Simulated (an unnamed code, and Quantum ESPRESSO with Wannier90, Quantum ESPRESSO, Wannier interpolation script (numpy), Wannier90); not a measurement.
## Do two codes agree on the Hall response of Ta?

Aim: run one cell of Ta through two programs and see how far the Hall conductivities agree.

Main program and level: unnamed code, and Quantum ESPRESSO with Wannier90; PBE, plane waves, spinors with spin–orbit coupling; Wannier interpolation.

### 1. Starting point

It takes space group Im-3m (No. 229, cubic). Conventional cell: a = 3.303 Å, b = 3.303 Å, c = 3.303 Å, α = 90.00°, β = 90.00°, γ = 90.00°. Nearest to Ta lie 8 Ta at 2.86 Å.

The cell is taken from the Crystallography Open Database. 

### 2. SCF on spinors, the unnamed code

Without spin–orbit coupling the spin Hall conductivity of a non-magnetic crystal vanishes, so the run uses two-component states. It also sets the energy scale for the windows of the Wannier step. A path through the zone is solved too, as a test for the model.

Input file input.yaml:

```yaml
crystal:
  lattice:
    - [-1.65128, 1.65128, 1.65128]
    - [1.65128, -1.65128, 1.65128]
    - [1.65128, 1.65128, -1.65128]
  atoms:
    - { symbol: Ta, position: [0.0, 0.0, 0.0] }
kpoints:
  mp_grid: { grid: [9, 9, 9] }
  band_path:
    path:
      - [0.0, 0.0, 0.0]
      - [0.5, -0.5, 0.5]
      - [0.0, 0.0, 0.5]
      - [0.0, 0.0, 0.0]
      - [0.25, 0.25, 0.25]
      - [0.5, -0.5, 0.5]
    npoints: 15
scf:
  occupations: { method: fermi_dirac, width: 0.05 }
  n_extra_bands: 15
  max_iter: 120
hamiltonian:
  xc: pbe
magnetization:
  noncollinear: true
  spin_orbit: true
output:
  write_bands: true
  eigenvalues: true
checkpoint:
  write: ck
```

Launch:

```sh
> dft run input.yaml --threads 2 --pin off --max-ram 6144MiB --backend cpu --events-out ev --progress --plain --runs-dir out
```

Numbers of over 12 decimals in the logs are rounded to 6 here.

The program printed:

```text
scf.n_extra_bands = 15 over 13 filled bands (N_el = 13.0): the run solves 28 bands
Engine: dft, x86_64-unknown-linux-gnu
Pseudopotentials: kind: paw_fr
Pseudopotential: Ta, paw_fr, valence charge 13, recommended cutoff 420 eV (normal), Ta.paw#standard-fr
Functional definition: PBE
  parameter kappa = 0.804
  parameter beta = 0.066725
  exchange = pbe_x(kappa = kappa, mu = beta*pi^2/3)
[...]
k-point 0: bands = [... 9 lower, 10.7534, 19.2334, 19.2334, 19.2334, 19.2334, 19.6557, 19.6557, 22.7115, ... 11 higher]
  k-point 1: bands = [... 9 lower, 11.2895, 18.9851, 18.9851, 19.2138, 19.2138, 19.9837, 19.9837, 22.2404, ... 11 higher]
  k-point 2: bands = [... 9 lower, 12.6498, 18.2764, 18.2764, 18.6555, 18.6555, 21.4699, 21.4699, 22.0148, ... 11 higher]
  k-point 34: bands = [... 9 lower, 14.9869, 15.0440, 15.0440, 23.6674, 23.6674, 24.4128, 24.4128, 25.2967, ... 11 higher]
[key lines of the parts left out:]
SCF converged after 6 iterations
Magnetization: |M| = 0.0000 μB,  M = (+0.0000, +0.0000, +0.0000) μB
Free energy (F): -9954.799596 eV
Fermi energy:    18.669793 eV
```

Elapsed: 1.7 s, on 2 threads of Intel Xeon 6975P-C (Granite Rapids), shared host; peak memory 0.37 GiB.

This step gave:

- Fermi energy: 18.67 eV

The run, held to time reversal, converged; its Fermi energy lies at 18.67 eV on this program's zero.

### 3. Wannier functions

Hall sums need up to millions of k-points, far too many to solve directly. Wannier functions carry the Hamiltonian from a coarse mesh to any point. States in the frozen window are kept exactly on the mesh, and the wide outer window gives the s and p orbitals states to project on.

Trial orbitals: Ta 6s, Ta 6p and Ta 5d (18 spinor functions). The windows are counted from the Fermi energy of the run before: outer to 36.2 eV above it, frozen to 3.0 eV.

input.yaml, the sections that differ from step 2:

```yaml
kpoints:
  mp_grid: { grid: [9, 9, 9] }
checkpoint:
  read: ck
output:
  wannier:
    kmesh: [6, 6, 6]
    projections:
      - { species: Ta, l: s, shell: 6 }
      - { species: Ta, l: p, shell: 6 }
      - { species: Ta, l: d, shell: 5 }
    seedname: w
    disentanglement:
      window: [10.6, 54.88]
      frozen_window: [10.6, 21.67]
      conv_tol: 1.0e-07
      mix: 0.5
    minimise: true
    conv_tol: 1.0e-05
    max_iter: 1500
    write_tb: true
# crystal, scf, hamiltonian, magnetization: as in step 2
```

The program printed:

```text
Ta: the file doesn't list 6p, so it is added from the neutral free atom; the dataset's partial waves leave at most 8.4e-4 of an orbital's norm unspanned inside its sphere
[...]
Crystal: 1 atoms, lattice volume = 18.010 Å³
Basis set: ecut = 420 eV, 369 PW (Γ)
Bands: 28, of which v1, the nominal top of the filled ones, is band 13 counted from 1 (12 counted from 0)
[...]
WARN: <dir> 2404 periodic images of 2404 elements of H(R) lie 4.88e-4 to 1.95e-3 Å beyond their element's nearest image, near the 9.77e-4 Å window within which an element is shared among its images; whether they share it moves the interpolated H(k) by 5.2e-2 eV (Frobenius norm, root mean square over the Brillouin zone); at the model's own mesh points H(k) does not change
[key lines of the parts left out:]
SCF converged after 2 iterations
Magnetization: |M| = 0.0000 μB,  M = (+0.0000, +0.0000, +0.0000) μB
Free energy (F): -9954.799596 eV
Fermi energy:    18.669799 eV
```

Run time: 10 s. Hardware: 2 threads; peak memory 0.73 GiB; 17 s of CPU time.

Read from the output:

```
gauge-invariant spread                         : 18.59 Å²
total spread                                   : 22.49 Å²
line searches of the spread                    : 37
subspace iterations                            : 78
mean miss of frozen states between mesh points : 0.006806 eV
```

### 4. Berry-phase sums

The spin Berry curvature peaks sharply where spin–orbit coupling splits states near the Fermi energy, so the sum is repeated on finer meshes, and a temperature smooths the occupation step.

A script picks the subspace from the projections, lowers the spread by a short descent, and takes spin and orbital operators from the orthonormalised projections. Pairs of states closer than 0.02 eV are damped in the spin and orbital sums (the key broadening serves the optics alone). Meshes are rounded to multiples of the Wannier mesh, and the results are averaged over the point group, which imposes its zeros and equalities. The tops of the windows are set anew from the energies on the Wannier mesh. 

Input file berry.in:

```
seed = w
model = projections
fermi_energy = 18.66979
temperature = 100
threads = 2
electrons = 5
meshes = 42 42 42  90 90 90  132 132 132
reduce_mesh = true
outer_window = 10.6 54.13
frozen_window = 10.6 21.67
subspace_iterations = 15
spread_steps = 150
start = atomic
broadening = 0.05
bands_file = bands.tsv
path = 0 0 0  0.5 -0.5 0.5  0 0 0.5  0 0 0  0.25 0.25 0.25  0.5 -0.5 0.5
check_window = 1.5
```

Launch:

```sh
> python berry.py berry.in
```

The program printed:

```text
Wannier interpolation of Berry-phase quantities

 bands 44, functions 18, k-points 216 (6 6 6), neighbours 12
 states in the outer window: 26 to 34; frozen: 4 to 10
 subspace: Omega_I = 18.7375 A^2 after 15 iterations; least singular value of the projections 4.98e-02; spread descent 29 steps; share on the trial orbitals 0.9893
 total spread 30.9546 A^2
   n      centre (A)                     spread (A^2)
   1    0.0000    0.0000    0.0000     1.9779
   2    0.0000    0.0000    0.0000     1.9779
   3    0.0000    0.0000    0.0000     2.5219
   4    0.0000    0.0000    0.0000     2.5219
   5    0.0000    0.0000    0.0000     2.5224
   6    0.0000    0.0000    0.0000     2.5224
[...]
sums are averaged over 96 operations of the point group (48 with time reversal)
 Fermi level of the model for 5 electrons at 100 K: 18.5996 eV (-70 meV from the typed one)

 bands on the path within 1.5 eV of the Fermi level: miss against the run's own, r.m.s. 15.2 meV, largest 58 meV (478 levels)
 model ready after 9 s

 anomalous Hall conductivity at the Fermi level (S/cm)
   mesh            T = 0: yz          zx          xy    |  T: yz          zx          xy       seconds   points summed
   42   42   42          0.0         0.0         0.0  |         0.0         0.0         0.0      17.4     74088
   90   90   90          0.0         0.0         0.0  |         0.0         0.0         0.0       6.2     25920
  132  132  132          0.0         0.0         0.0  |         0.0         0.0         0.0      15.7     70848
 mesh 42 42 42: spin Hall z:xy x:yz y:zx    -132.9    -132.9    -132.9; orbital    4047.2    4047.2    4047.2; Nernst   0.000   0.000   0.000
 mesh 90 90 90: spin Hall z:xy x:yz y:zx    -134.3    -134.3    -134.3; orbital    4047.6    4047.6    4047.6; Nernst   0.000   0.000   0.000
 mesh 132 132 132: spin Hall z:xy x:yz y:zx    -132.8    -132.8    -132.8; orbital    4046.9    4046.9    4046.9; Nernst   0.000   0.000   0.000
 largest part removed by the averaging on the shifted mesh 42 42 42 (noise of model and mesh): ahc 0, shc 27, ohc 14

 at the Fermi level, T = 100 K: states below 5.000, density of states 1.330 /eV a cell
[...]
plasma energies xx yy zz (eV):    8.528    8.528    8.528
[...]
spin Hall conductivity ((hbar/e) S/cm); rows current, columns field
   x         0.0        0.0        0.0
             0.0        0.0     -132.8
             0.0      132.8        0.0
   y         0.0        0.0      132.8
             0.0        0.0        0.0
          -132.8        0.0        0.0
   z         0.0     -132.8        0.0
           132.8        0.0        0.0
             0.0        0.0        0.0
 orbital (atom-centred) Hall conductivity ((hbar/e) S/cm); rows current, columns field
   x         0.0        0.0        0.0
             0.0        0.0     4046.9
             0.0    -4046.9        0.0
   y         0.0        0.0    -4046.9
             0.0        0.0        0.0
          4046.9        0.0        0.0
   z         0.0     4046.9        0.0
         -4046.9        0.0        0.0
             0.0        0.0        0.0
[...]
done after 48 s
```

Run time: 48 s. Hardware: 2 threads; peak memory 0.42 GiB; 89 s of CPU time.

Counting electrons on the dense mesh moves the Fermi energy by -70 meV from the typed one; the mesh and smearing of the self-consistent run and the miss of the model all enter. All sums of the script use the moved value.

The model follows the run's bands within 1.5 eV of the Fermi energy to 15 meV r.m.s. and 58 meV at worst, inside the 50 and 400 meV that were set as limits.

On the meshes from coarse to fine the spin Hall component z:xy at 100 K reads -133, -134 and -133 (hbar/e) S/cm. The last step changes it by about 1 %, so at the Fermi energy the sum has settled for this model.

T = 100 K, mesh [132, 132, 132]. Spin Hall conductivity, z:xy = x:yz = y:zx against shift of the Fermi energy, zero at the neutral filling:

shift of the Fermi energy (eV), spin Hall conductivity, z:xy = x:yz = y:zx ((hbar/e) S/cm) and a bar from the least value:
```
    -1.50        542 ##############################
    -1.40        506 #############################
    -1.35        435 ############################
    -1.25        152 #######################
    -1.20         44 #####################
    -1.10       -169 #################
    -1.00       -271 ###############
    -0.95       -294 ##############
    -0.85       -292 ##############
    -0.75       -305 ##############
    -0.70       -320 ##############
    -0.60       -404 ############
    -0.55       -488 ###########
    -0.45       -486 ###########
    -0.35       -246 ###############
    -0.30       -176 #################
    -0.20       -122 ##################
    -0.10       -119 ##################
    -0.05       -124 ##################
     0.00       -133 #################
     0.05       -144 #################
     0.10       -160 #################
     0.20       -204 ################
     0.30       -269 ###############
     0.35       -311 ##############
     0.45       -419 ############
     0.55       -569 #########
     0.60       -652 ########
     0.70       -841 ####
     0.75       -878 ####
     0.85       -952 ##
     0.95      -1019 #
     1.00      -1050 
     1.10      -1072 
     1.20      -1030 #
     1.25      -1008 #
     1.35       -976 ##
     1.40       -961 ##
     1.50       -937 ###
```

### 5. Self-consistent run, Quantum ESPRESSO

The second program starts from the same cell.

Input file scf.in:

```
&control
  calculation = 'scf', prefix = 'w', outdir = './tmp', pseudo_dir = './pseudo'
/
&system
  ibrav = 0, nat = 1, ntyp = 1
  ecutwfc = 49
  occupations = 'smearing', smearing = 'gauss', degauss = 0.009996
  nbnd = 29
  noncolin = .true., lspinorb = .true.
/
&electrons
  conv_thr = 1e-09, mixing_beta = 0.1, mixing_mode = 'plain', electron_maxstep = 100
/
CELL_PARAMETERS angstrom
 -1.65128000 1.65128000 1.65128000
 1.65128000 -1.65128000 1.65128000
 1.65128000 1.65128000 -1.65128000
ATOMIC_SPECIES
 Ta 1.0 Ta.upf
ATOMIC_POSITIONS crystal
 Ta 0.00000000 0.00000000 0.00000000
K_POINTS automatic
 9 9 9 0 0 0
```

Launch:

```sh
> OMP_NUM_THREADS=1 mpirun -n 2 pw.x -nk 2 -in scf.in > scf.out
```

The program printed:

```text
[excerpt: banner, timings and solver notes left out]
Program PWSCF v.7.5 starts
     bravais-lattice index     =            0
     lattice parameter (alat)  =       5.4048  a.u.
     unit-cell volume          =     121.5399 (a.u.)^3
     number of atoms/cell      =            1
     number of atomic types    =            1
     number of electrons       =        13.00
     number of Kohn-Sham states=           29
[...]
Called by electrons:
     Called by c_bands:
     Called by *egterg:
     Called by h_psi:
     General routines
     Parallel routines
=------------------------------------------------------------------------------=
   JOB DONE.
=------------------------------------------------------------------------------=
=------------------------------------------------------------------------------=
   JOB DONE.
=------------------------------------------------------------------------------=
[key lines of the parts left out:]
!    total energy              =    -130.46635823 Ry
the Fermi energy is    18.4853 ev
convergence has been achieved in  14 iterations
```

Numbers from this step:

```
Fermi energy : 18.49 eV
```

The run, held to time reversal, converged; its Fermi energy lies at 18.49 eV on this program's zero.

### 6. Non-self-consistent run

This interface needs every point of a uniform mesh, without symmetry, and many empty states for the outer window.

Input file nscf.in:

```
&control
  calculation = 'nscf', prefix = 'w', outdir = './tmp', pseudo_dir = './pseudo', verbosity = 'low'
/
&system
  ibrav = 0, nat = 1, ntyp = 1
  ecutwfc = 49
  occupations = 'smearing', smearing = 'gauss', degauss = 0.009996
  nbnd = 46
  noncolin = .true., lspinorb = .true.
  nosym = .true., noinv = .true.
/
&electrons
  conv_thr = 1e-09, mixing_beta = 0.1, mixing_mode = 'plain', electron_maxstep = 100, diago_full_acc = .true.
/
CELL_PARAMETERS angstrom
 -1.65128000 1.65128000 1.65128000
 1.65128000 -1.65128000 1.65128000
 1.65128000 1.65128000 -1.65128000
ATOMIC_SPECIES
 Ta 1.0 Ta.upf
ATOMIC_POSITIONS crystal
 Ta 0.00000000 0.00000000 0.00000000
K_POINTS crystal
216
 0.0000000000 0.0000000000 0.0000000000 0.00462963
 0.0000000000 0.0000000000 0.1666666667 0.00462963
 0.0000000000 0.0000000000 0.3333333333 0.00462963
 ... (the rest of the uniform mesh)
```

Launch:

```sh
> OMP_NUM_THREADS=1 mpirun -n 2 pw.x -nk 2 -in nscf.in > nscf.out
```

The program printed:

```text
[excerpt: banner, timings and solver notes left out]
[banner, memory and clock lines left out]
     bravais-lattice index     =            0
     lattice parameter (alat)  =       5.4048  a.u.
     unit-cell volume          =     121.5399 (a.u.)^3
     number of atoms/cell      =            1
     number of atomic types    =            1
     number of electrons       =        13.00
     number of Kohn-Sham states=           46
     kinetic-energy cutoff     =      49.0000  Ry
     charge density cutoff     =     196.0000  Ry
[...]
Dense  grid:     5481 G-vectors     FFT dimensions: (  25,  25,  25)
     The potential is recalculated from file :
     ./tmp/w.save/charge-density
     Starting wfcs are   20 randomized atomic wfcs +   26 random wfcs
     Band Structure Calculation
     End of band structure calculation
     Number of k-points >= 100: set verbosity='high' to print the bands.
     the Fermi energy is    18.3998 ev
     (compare with:    18.4853 eV, computed in scf)
     XML data file, pseudopotentials, collected wavefunctions
```

### 7. Overlaps, projections and spin matrices

Overlaps between neighbouring points give spreads and the position operator; the spin matrices serve the spin current.

Input file pw2wan.in:

```
&inputpp
  outdir = './tmp', prefix = 'w', seedname = 'w'
  write_mmn = .true., write_amn = .true., write_spn = .true., spn_formatted = .true.
/
```

Launch:

```sh
> OMP_NUM_THREADS=1 mpirun -n 2 pw2wannier90.x -in pw2wan.in > pw2wannier90.out
```

The program printed:

```text
[excerpt: banner, timings and solver notes left out]
[banner, memory and clock lines left out]
     Reading nscf_save data
     ./tmp/w.save/
     IMPORTANT: XC functional enforced from input :
     Exchange-correlation= PBE
                           (   1   4   3   4   0   0   0)
     Any further DFT definition will be discarded
     Please, verify this is what you really want
     Reading collected, re-writing distributed wavefunctions
      Spin CASE ( non-collinear )
  Wannier mode is: standalone
  -----------------
  *** Reading nnkp
  -----------------
[...]
0.000000    0.000000    0.000000  1  1  1    1.000000
[... cut ...]
  *** Compute  A projections
  Number of local k points =      216
  AMN calculated
  ---------------
  *** Compute  M
  ---------------
  Number of local k points =      216
  MMN calculated
  ------------------
  *** Compute  Spin
  ------------------
  Number of local k points =      216
  SPIN calculated
  *** Orbital terms are not computed
  *** SHC terms are not computed
  ----------------
  *** Write bands
  ----------------
  *** Plot info is not printed
  *** Parity info is not printed
  ------------
  *** Stop pp
  ------------
     Internal routines:
     Internal routines:
```

### 8. Wannier90

The subspace is chosen for smoothness across the zone with the frozen states kept; with no localisation steps the functions are the projections of the trial orbitals on that subspace.

Input file w.win:

```
num_wann = 18
num_bands = 38
exclude_bands = 1-8
dis_win_max = 58.65
dis_froz_max = 21.49
dis_num_iter = 100
dis_conv_tol = 1e-7
dis_mix_ratio = 0.8
num_iter = 0
conv_tol = 1e-6
conv_window = 4
num_print_cycles = 50
guiding_centres = true
spinors = true
spn_formatted = true
write_u_matrices = true
begin projections
f=0.000000,0.000000,0.000000:s;p;d
end projections
begin unit_cell_cart
ang
 -1.65128000 1.65128000 1.65128000
 1.65128000 -1.65128000 1.65128000
 1.65128000 1.65128000 -1.65128000
end unit_cell_cart
begin atoms_frac
Ta 0.00000000 0.00000000 0.00000000
end atoms_frac
mp_grid = 6 6 6
begin kpoints
 0.0000000000 0.0000000000 0.0000000000
 0.0000000000 0.0000000000 0.1666666667
 0.0000000000 0.0000000000 0.3333333333
 ... (the rest of the uniform mesh)
end kpoints
```

Launch:

```sh
> OMP_NUM_THREADS=1 mpirun -n 2 wannier90.x w > wannier90.out
```

The program printed:

```text
[excerpt: banners, tables of k-points and intermediate centres left out]
                                    SYSTEM
                                    ------
                              Lattice Vectors (Ang)
                    a_1    -1.651280   1.651280   1.651280
                    a_2     1.651280  -1.651280   1.651280
                    a_3     1.651280   1.651280  -1.651280
                   Unit Cell Volume:      18.01035  (Ang^3)
                        Reciprocal-Space Vectors (Ang^-1)
                    b_1     0.000000   1.902520   1.902520
[...]
 All done: wannier90 exiting
```

This step gave:

| Quantity | Value |
| --- | --- |
| gauge-invariant spread | 17.96 Å² |
| diagonal spread | 0.003705 Å² |
| off-diagonal spread | 12.87 Å² |
| total spread | 30.83 Å² |

Interpolated by postw90 (geninterp) along a path through the zone, the model misses the run's bands near the Fermi energy by 18 meV r.m.s. (58 meV at most).

[end of part 1 of 2]

[Logs and program files are shortened in this print: banners, set-up blocks, solver, clock and traceback lines can be left out without a mark of their own.]

[Logs are printed without paths, hosts, clocks, repeated set-up lines and the standing remarks that a program may print on its own settings, such as how far it seeks lower states.]

[Hosts, paths, dates, database ids (printed as entryN), source tags and the programs' standing remarks are cut or masked in the printed files.]

[Where a cell is said to come from a database of computed structures, the database is the Materials Project.]

[Lattice constants of own cells that a recipe calls measured were typed without a cited source.]
